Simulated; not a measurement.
## BaBr2 (Pnma):V_Br (site 1), thermodynamic levels from a 48-atom cell

Charge states of V_Br (site 1) in BaBr2 (Pnma), set against the band edges. Model: a cell of 48 host atoms with 1 Br taken out.

Calculated with an electronic-structure code; place-levels on PBEsol runs: charge-transition levels and formation energies with image-charge correction and potential alignment at the atomic sites.

## Step 1: Starting point

The cell holds 47 atoms: 16 Ba and 31 Br. Its edges and angles: a = 16.301 Å, b = 12.755 Å, c = 9.828 Å, α = 90.0°, β = 90.0°, γ = 50.3°. It derives from BaBr2 (space group Pnma). Nearest the centre at fractional (0.451, 0.625, 0.331): Ba28 at 3.34 Å, Ba7 at 3.36 Å, Ba8 at 3.36 Å, Ba26 at 3.71 Å, Ba4 at 3.71 Å, Br21 at 3.76 Å, Br44 at 3.76 Å, Br16 at 3.81 Å.

Coordinates:

```xyz
47
Lattice="16.3012 0.0000 0.0000 8.1506 9.8114 0.0000 0.0000 0.0000 9.8277" Properties=species:S:1:pos:R:3 pbc="T T T"
Ba    2.0172    1.2264    8.6716
Ba   10.1678    6.1321    8.6716
Ba    6.1334    3.6793    1.1561
Ba   14.2840    8.5850    1.1561
Ba    6.0925    6.1321    6.0700
Ba    6.0925    1.2264    6.0700
Ba   10.2087    8.5850    3.7578
Ba   10.2087    3.6793    3.7578
Br    8.3780    6.1321    1.6628
Br    8.3780    1.2264    1.6628
Br    7.9232    8.5850    8.1649
Br    7.9232    3.6793    8.1649
Br    4.3027    1.2264    3.2510
Br    3.8479    3.6793    6.5767
Br   11.9985    8.5850    6.5767
Br   11.0605    8.5850    0.6900
Br   11.0605    3.6793    0.6900
Br    5.2407    6.1321    9.1377
Br    5.2407    1.2264    9.1377
Br    6.9852    3.6793    4.2238
Br   15.1358    8.5850    4.2238
Br    1.1654    1.2264    5.6039
Br    9.3160    6.1321    5.6039
Ba   10.1678    1.2264    8.6716
Ba   18.3184    6.1321    8.6716
Ba   14.2840    3.6793    1.1561
Ba   22.4346    8.5850    1.1561
Ba   14.2431    6.1321    6.0700
Ba   14.2431    1.2264    6.0700
Ba   18.3593    8.5850    3.7578
Ba   18.3593    3.6793    3.7578
Br   16.5286    6.1321    1.6628
Br   16.5286    1.2264    1.6628
Br   16.0738    8.5850    8.1649
Br   16.0738    3.6793    8.1649
Br   12.4533    1.2264    3.2510
Br   20.6039    6.1321    3.2510
Br   11.9985    3.6793    6.5767
Br   20.1491    8.5850    6.5767
Br   19.2111    8.5850    0.6900
Br   19.2111    3.6793    0.6900
Br   13.3913    6.1321    9.1377
Br   13.3913    1.2264    9.1377
Br   15.1358    3.6793    4.2238
Br   23.2864    8.5850    4.2238
Br    9.3160    1.2264    5.6039
Br   17.4666    6.1321    5.6039
```

Screening for the image-charge correction: ε∞ = (3.83, 3.85, 3.88), ε0 = (11.31, 10.18, 11.19), computed on the host (DFPT, PBEsol).

The cell's shortest repeat is 9.8 Å.

## Step 2: Charge states

Levels follow from differences of total energies between charge states, each relaxed by itself.

Random displacements of about 0.03 Å break the site symmetry at the start, so that the relaxation can reach a distorted minimum if there is one. Forces are taken at the zone centre alone. The cell holds 1 electron more than the neutral one, with a uniform background that keeps it neutral on the whole.

One state's input; the others differ in charge, spin, start and seed, and in occupations where the table says so.

The input, qm1.relax/input.yaml:

```yaml
crystal:
  lattice:
    - [8.15060853, 0.0, 0.0]
    - [8.15060853, 9.81140198, 0.0]
    - [0.0, 0.0, 9.82773325]
  atoms:
    - { symbol: Ba, position: [0.12249383, 0.125, 0.88236492] }
    - { symbol: Ba, position: [0.62249383, 0.625, 0.88236492] }
    - { symbol: Ba, position: [0.37750617, 0.375, 0.11763508] }
    - { symbol: Ba, position: [0.87750617, 0.875, 0.11763508] }
    - { symbol: Ba, position: [0.12249383, 0.625, 0.61763508] }
    - { symbol: Ba, position: [0.62249383, 0.125, 0.61763508] }
    - { symbol: Ba, position: [0.37750617, 0.875, 0.38236492] }
    - { symbol: Ba, position: [0.87750617, 0.375, 0.38236492] }
    - { symbol: Br, position: [0.40290231, 0.625, 0.16919966] }
    - { symbol: Br, position: [0.90290231, 0.125, 0.16919966] }
    - { symbol: Br, position: [0.09709769, 0.875, 0.83080034] }
    - { symbol: Br, position: [0.59709769, 0.375, 0.83080034] }
    - { symbol: Br, position: [0.40290231, 0.125, 0.33080034] }
    - { symbol: Br, position: [0.90290231, 0.625, 0.33080034] }
    - { symbol: Br, position: [0.09709769, 0.375, 0.66919966] }
    - { symbol: Br, position: [0.59709769, 0.875, 0.66919966] }
    - { symbol: Br, position: [0.48201341, 0.875, 0.0702132] }
    - { symbol: Br, position: [0.98201341, 0.375, 0.0702132] }
    - { symbol: Br, position: [0.01798659, 0.625, 0.9297868] }
    - { symbol: Br, position: [0.51798659, 0.125, 0.9297868] }
    - { symbol: Br, position: [0.48201341, 0.375, 0.4297868] }
    - { symbol: Br, position: [0.98201341, 0.875, 0.4297868] }
    - { symbol: Br, position: [0.01798659, 0.125, 0.5702132] }
    - { symbol: Br, position: [0.51798659, 0.625, 0.5702132] }
  supercell: [2, 1, 1]
  defects: [{ vacancy: 13 }]
total_charge: -1
basis:
  ecutwfc: 420
  xc_grid: 2
hamiltonian:
  xc: pbesol
kpoints:
  mp_grid: { grid: [1, 1, 1] }
scf:
  occupations: { method: fixed }
  max_iter: 100
output:
  forces: true
  charged_corrections:
    epsilon: [3.83, 3.85, 3.88]
    static_epsilon: [11.31, 10.18, 11.19]
relax:
  f_tol: 0.01
  max_steps: 80
  random_displacement: { amplitude: 0.03, seed: 4626 }
checkpoint:
  write: "../qm1.relax.run"
  compress: false
  write_wavefunctions: true
  write_every: 100000
```

Run with:

```console
> dft run input.yaml --threads 4 --pin off --max-ram 6594MiB --backend cpu --events-out ev --progress --plain --runs-dir out
```

The relaxed structure is kept and the sampling changed to a 2×2×2 shifted mesh.

The run of this state that the levels use, under PBEsol:

The input, qm1.point/input.yaml:

```yaml
crystal:
  checkpoint: "../qm1.relax.run"
  host: checkpoint
total_charge: -1
basis:
  ecutwfc: 420
  xc_grid: 2
hamiltonian:
  xc: pbesol
kpoints:
  mp_grid: { grid: [2, 2, 2], shift: [0.5, 0.5, 0.5] }
scf:
  occupations: { method: fermi_dirac, width: 0.01 }
  max_iter: 100
output:
  forces: true
  eigenvalues: true
  charged_corrections:
    epsilon: [3.83, 3.85, 3.88]
    static_epsilon: [11.31, 10.18, 11.19]
    defect_position: [0.450637, 0.625, 0.330853]
  eigenstates: { localisation: true }
  populations: true
  band_densities: [{ bands: [v1, v1] }, { bands: [c1, c1] }]
  write_density: true
  write_potential: true
  volumetric_format: npy
checkpoint:
  read: "../qm1.relax.run"
  write: "../qm1.point.run"
  compress: false
  write_wavefunctions: false
  write_every: 100000
```

Relaxations under PBEsol at the zone centre alone; times on 4 threads of Arm Neoverse V1, shared host:

```csv
charge,moment (μB),occupations,outcome,steps,largest displacement against the far atoms (Å),time
−1,0,fixed,converged,6,0.33,58 s
0,1,fixed,converged,4,0.10,82 s
+1,0,fixed,converged,5,0.38,49 s
```

Single points under PBEsol at a 2×2×2 shifted mesh; times on 4 threads of Arm Neoverse V1, shared host:

```csv
charge,moment (μB),occupations,outcome,time
−1,0,fermi-dirac,converged,2.6 min
0,1,fermi-dirac,converged,5.1 min
+1,0,fermi-dirac,converged,2.3 min
```

Distances (Å) from the ideal centre to the nearest atoms after relaxation with PBEsol:

```
charge  moment (μB)       1.       2.       3.       4.       5.       6.
    −1            0  Ba 3.02  Ba 3.28  Ba 3.28  Ba 3.69  Ba 3.69  Br 3.75
     0            1  Ba 3.32  Ba 3.41  Ba 3.42  Br 3.67  Br 3.68  Br 3.72
    +1            0  Br 3.44  Br 3.45  Br 3.61  Br 3.61  Ba 3.62  Ba 3.62
```

## Step 3: place-levels, PBEsol

A charged cell interacts with its images and the background, and its potential has another zero than the host's. place-levels removes the first by a point-charge model, screened by the static dielectric constant since the ions have relaxed around the charge, and the second by comparing potentials at atoms far from the defect.

The host is a run of the defect-free crystal in the same cutoffs, grids and k-points, so that basis and sampling errors cancel in part in the differences. The host is run in a cell of 24 atoms on a matching mesh. Its band edges are searched through the zone by a band path, so the gap is smaller than, or equal to, that on the mesh. Chemical potentials are energies per atom of Br (solid Br2 (Cmce)), run with the same functional and cutoff.

The input, levels.point.yaml:

```yaml
host:
  run: host.point.run
states: [qm1.point.run, q0_M1.point.run, qp1.point.run]
geometry_from:
  qm1.point.run: qm1.relax.run
  q0_M1.point.run: q0_M1.relax.run
  qp1.point.run: qp1.relax.run
  host.point.run: host.relax.run
chemical_potentials:
  Br:
    energy: -2736.47272
    dataset: "<sha256 of the dataset>"
```

Run with:

```console
> dft place-levels levels.point.yaml -- --threads 4 --pin off --max-ram 6594MiB
```

Numbers of over 12 decimals in the logs are rounded to 6 here.

The program printed:

```text
[... repeated set-up lines and file paths are left out, and long positions are rounded to six places ...]
(+1/0) 3.757 eV above the valence edge, 0.414 eV under the conduction edge
(0/-1) 4.280 eV above the valence edge (+4.322 eV without the band-filling correction), in the conduction band
formation energy of charge +1: +0.098 eV with the Fermi level at the valence edge
formation energy of charge 0: +3.856 eV with the Fermi level at the valence edge
formation energy of charge -1: +8.136 eV with the Fermi level at the valence edge
  edges by pbesol, gap 4.172 eV; the host is sampled to repeats of 25.51 Å
  the defect's cells are sampled to repeats of 25.51 Å, like sampling
  charge +1: -178744.6727 eV with its correction of -0.018 eV, at epsilon [11.31, 10.18, 11.19], aligned at sites: -0.1757 eV, mean over 32 atomic sites at or beyond 4.91 Å from the host's site at [0.4492, 0.6250, 0.3329] by the defect at [0.4506, 0.6250, [...]
  charge 0: +0.000 eV for its dipole among its images, +0.000 omitted
  charge -1: -178727.8563 eV with its correction of +0.321 eV, at epsilon [11.31, 10.18, 11.19], aligned at sites: -0.1628 eV, mean over 32 atomic sites at or beyond 4.91 Å from the host's site at [0.4492, 0.6250, 0.3329] by the defect at [0.4506, 0.6250, [...]
  of states[2] (qp1.point.run): how wide its charge is, is not read beside other atoms or cores, and a band state would take no correction. [...]
  of states[1] (q0_M1.point.run): its displacements don't fall off away from the defect: farther atoms stand 0.025 Å off the host's places. [...]
  of states[0] (qm1.point.run): how wide its charge is, is not read beside other atoms or cores, and a band state would take no correction. [...]
```

The job ended after 0.21 s (4 threads of Arm Neoverse V1, shared host).

Levels between the charges placed, in eV above the valence top:

```
        gap (eV)  (+1/0)  (0/−1)
PBEsol      4.17    3.76    4.28
```

Corrections by state:

```csv
charge,moment (μB),image terms and alignment (eV),band filling (eV),ε used,"over the lowest of its charge, as the program ranks them, band filling apart (eV)"
+1,0.0,-0.018,-,"principal values (10.18, 11.19, 11.31)",0.000
0,1.0,0.000,-,-,0.000
−1,0.0,0.321,-0.042,"principal values (10.18, 11.19, 11.31)",0.000
```

From the program's caveats on the states, each cut to its opening words:

- charge +1, −1: how wide its charge is, is not read beside other atoms or cores, and a band state would take no correction
- charge +1: its sublattices stand up to 0.1335 Å off the host's, which by the two runs' forces adds about +0.03 eV to its energy against the host's, and moves the band [...]
- charge 0 (1 μB): its displacements don't fall off away from the defect: farther atoms stand 0.025 Å off the host's places
- charge −1: a band-filling correction moves a carrier to the host's band edge, which changes its energy by -0.042 eV
- charge −1: its displacements don't fall off away from the defect: farther atoms stand 0.048 Å off the host's places

The host's formation energy from the elements is -2.249 eV per atom; it sets how far the chemical potentials can move.

Limit set by the element alone; other compounds of these elements are not counted. Chemical potentials from the elements' reference states: Ba 0.00 eV, Br -3.37 eV. Formation energies (Ba-rich), with the Fermi level at the valence top and at the conduction bottom (gap 4.17 eV):

```csv
charge,at valence top (eV),at conduction bottom (eV),correction included (eV)
+1,-3.28,0.90,-0.02
0,0.48,0.48,0.00
−1,4.76,0.59,0.28
```

```
Fermi level (eV)  lowest formation energy (eV)
            0.00                         -3.28
            0.38                         -2.90
            0.76                         -2.52
            1.14                         -2.14
            1.52                         -1.76
            1.89                         -1.38
            2.28                         -1.00
            2.66                         -0.62
            3.03                         -0.24
            3.41                          0.14
            3.79                          0.48
            4.17                          0.48
```

Limit set by the element alone; other compounds of these elements are not counted. Chemical potentials from the elements' reference states: Br 0.00 eV, Ba -6.75 eV. Formation energies (Br-rich), with the Fermi level at the valence top and at the conduction bottom (gap 4.17 eV):

```
charge  at valence top (eV)  at conduction bottom (eV)  correction included (eV)
    +1                 0.10                       4.27                     -0.02
     0                 3.86                       3.86                      0.00
    −1                 8.14                       3.96                      0.28
```

Fermi level (eV), lowest formation energy (eV) and a bar:
```
     0.00       0.10 
     0.38       0.48 ###
     0.76       0.86 ######
     1.14       1.24 #########
     1.52       1.61 ############
     1.89       1.99 ###############
     2.28       2.38 ##################
     2.66       2.75 #####################
     3.03       3.13 ########################
     3.41       3.51 ###########################
     3.79       3.86 ##############################
     4.17       3.86 ##############################
```

## Step 4: Effect of the sampling

The relaxations' own energies give the levels at their sampling, for comparison.

The input, levels.relax_mesh.yaml:

```yaml
host:
  run: host.relax.run
states: [qm1.relax.run, q0_M1.relax.run, qp1.relax.run]
chemical_potentials:
  Br:
    energy: -2736.47272
    dataset: "<sha256 of the dataset>"
```

Run with:

```console
> dft place-levels levels.relax_mesh.yaml -- --threads 4 --pin off --max-ram 6594MiB
```

The program printed:

```text
(+1/0) 3.663 eV above the valence edge, 0.501 eV under the conduction edge
(0/-1) 4.103 eV above the valence edge, 0.062 eV under the conduction edge
formation energy of charge +1: +0.073 eV with the Fermi level at the valence edge
formation energy of charge 0: +3.736 eV with the Fermi level at the valence edge
formation energy of charge -1: +7.839 eV with the Fermi level at the valence edge
  edges by pbesol, gap 4.165 eV; the host is sampled to repeats of 9.83 Å
[... the lines on each state left out ...]
```

It took 0.11 s on 4 threads.

Levels between neighbouring charges, in eV above the valence top:

```csv
,gap (eV),(+1/0),(0/−1)
the zone centre alone,4.16,3.66,4.10
a 2×2×2 shifted mesh,4.17,3.76,4.28
```

Going from the zone centre alone to a 2×2×2 shifted mesh moves the levels that carry no band-filling term by up to 0.09 eV and formation energies against the elements by up to 0.30 eV; band-filling terms, which differ between samplings, are in these energies.

## Step 5: What came out

| Property | Result |
| --- | --- |
| gap of the host | 4.17 eV (PBEsol) |
| level (plus 1/0) | 3.76 eV above the valence top |
| level (0/minus 1) | 4.28 eV above the valence top, past the conduction bottom (4.32 eV above the valence top without the band-filling term) |
| lowest of the charges placed, just above the valence top (0.02 eV) | +1 |
| lowest of the charges placed, just below the conduction bottom (0.02 eV) | 0 |
| lowest formation energy at mid-gap of the charges run, Ba-rich | -1.19 eV |
| lowest formation energy at mid-gap of the charges run, Br-rich | 2.18 eV |

In words: Of the charges placed (−1, 0 and +1), the lowest changes at 3.76 eV (+1/0) above the valence top, in a gap of 4.17 eV. Charges above +1 were not placed, so these runs say nothing of levels that involve them. States placed: +1 at 0 μB; 0 at 1 μB; −1 at 0 μB. Other spin states or structures, where not listed, weren't placed. The program finds carriers beyond a band edge of the host and adds a band-filling term at charge −1 (-0.04 eV); steps to such a charge show no bound level, and a defect level inside a band would be read the same way. Going from the zone centre alone to a 2×2×2 shifted mesh moves the levels that carry no band-filling term by up to 0.09 eV and formation energies against the elements by up to 0.30 eV; band-filling terms, which differ between samplings, are in these energies. Charge −1 ran without spin polarisation alone, with filled and empty levels under 1 eV apart; a triplet, if lower, would move its levels. What this leaves open: PBEsol makes the gap too small and tends to spread out bound carriers; spin–orbit coupling, which can matter with heavy atoms, is left out.

[Logs are printed without paths, hosts, clocks, repeated set-up lines and the standing remarks that a program may print on its own settings, such as how far it seeks lower states.]

[Hosts, paths, dates, database ids (printed as entryN), source tags and the programs' standing remarks are cut or masked in the printed files.]

[Where a table of states has a column of steps, it counts the stored structures, which are thinned; the runs took as many ionic steps or more.]

[A defect's name tells the site on which it was built; relaxed atoms can leave that site.]

[For some hosts the program warned that the k-mesh of the response run may be too coarse for force constants and the static dielectric constant; such warnings are not shown here.]
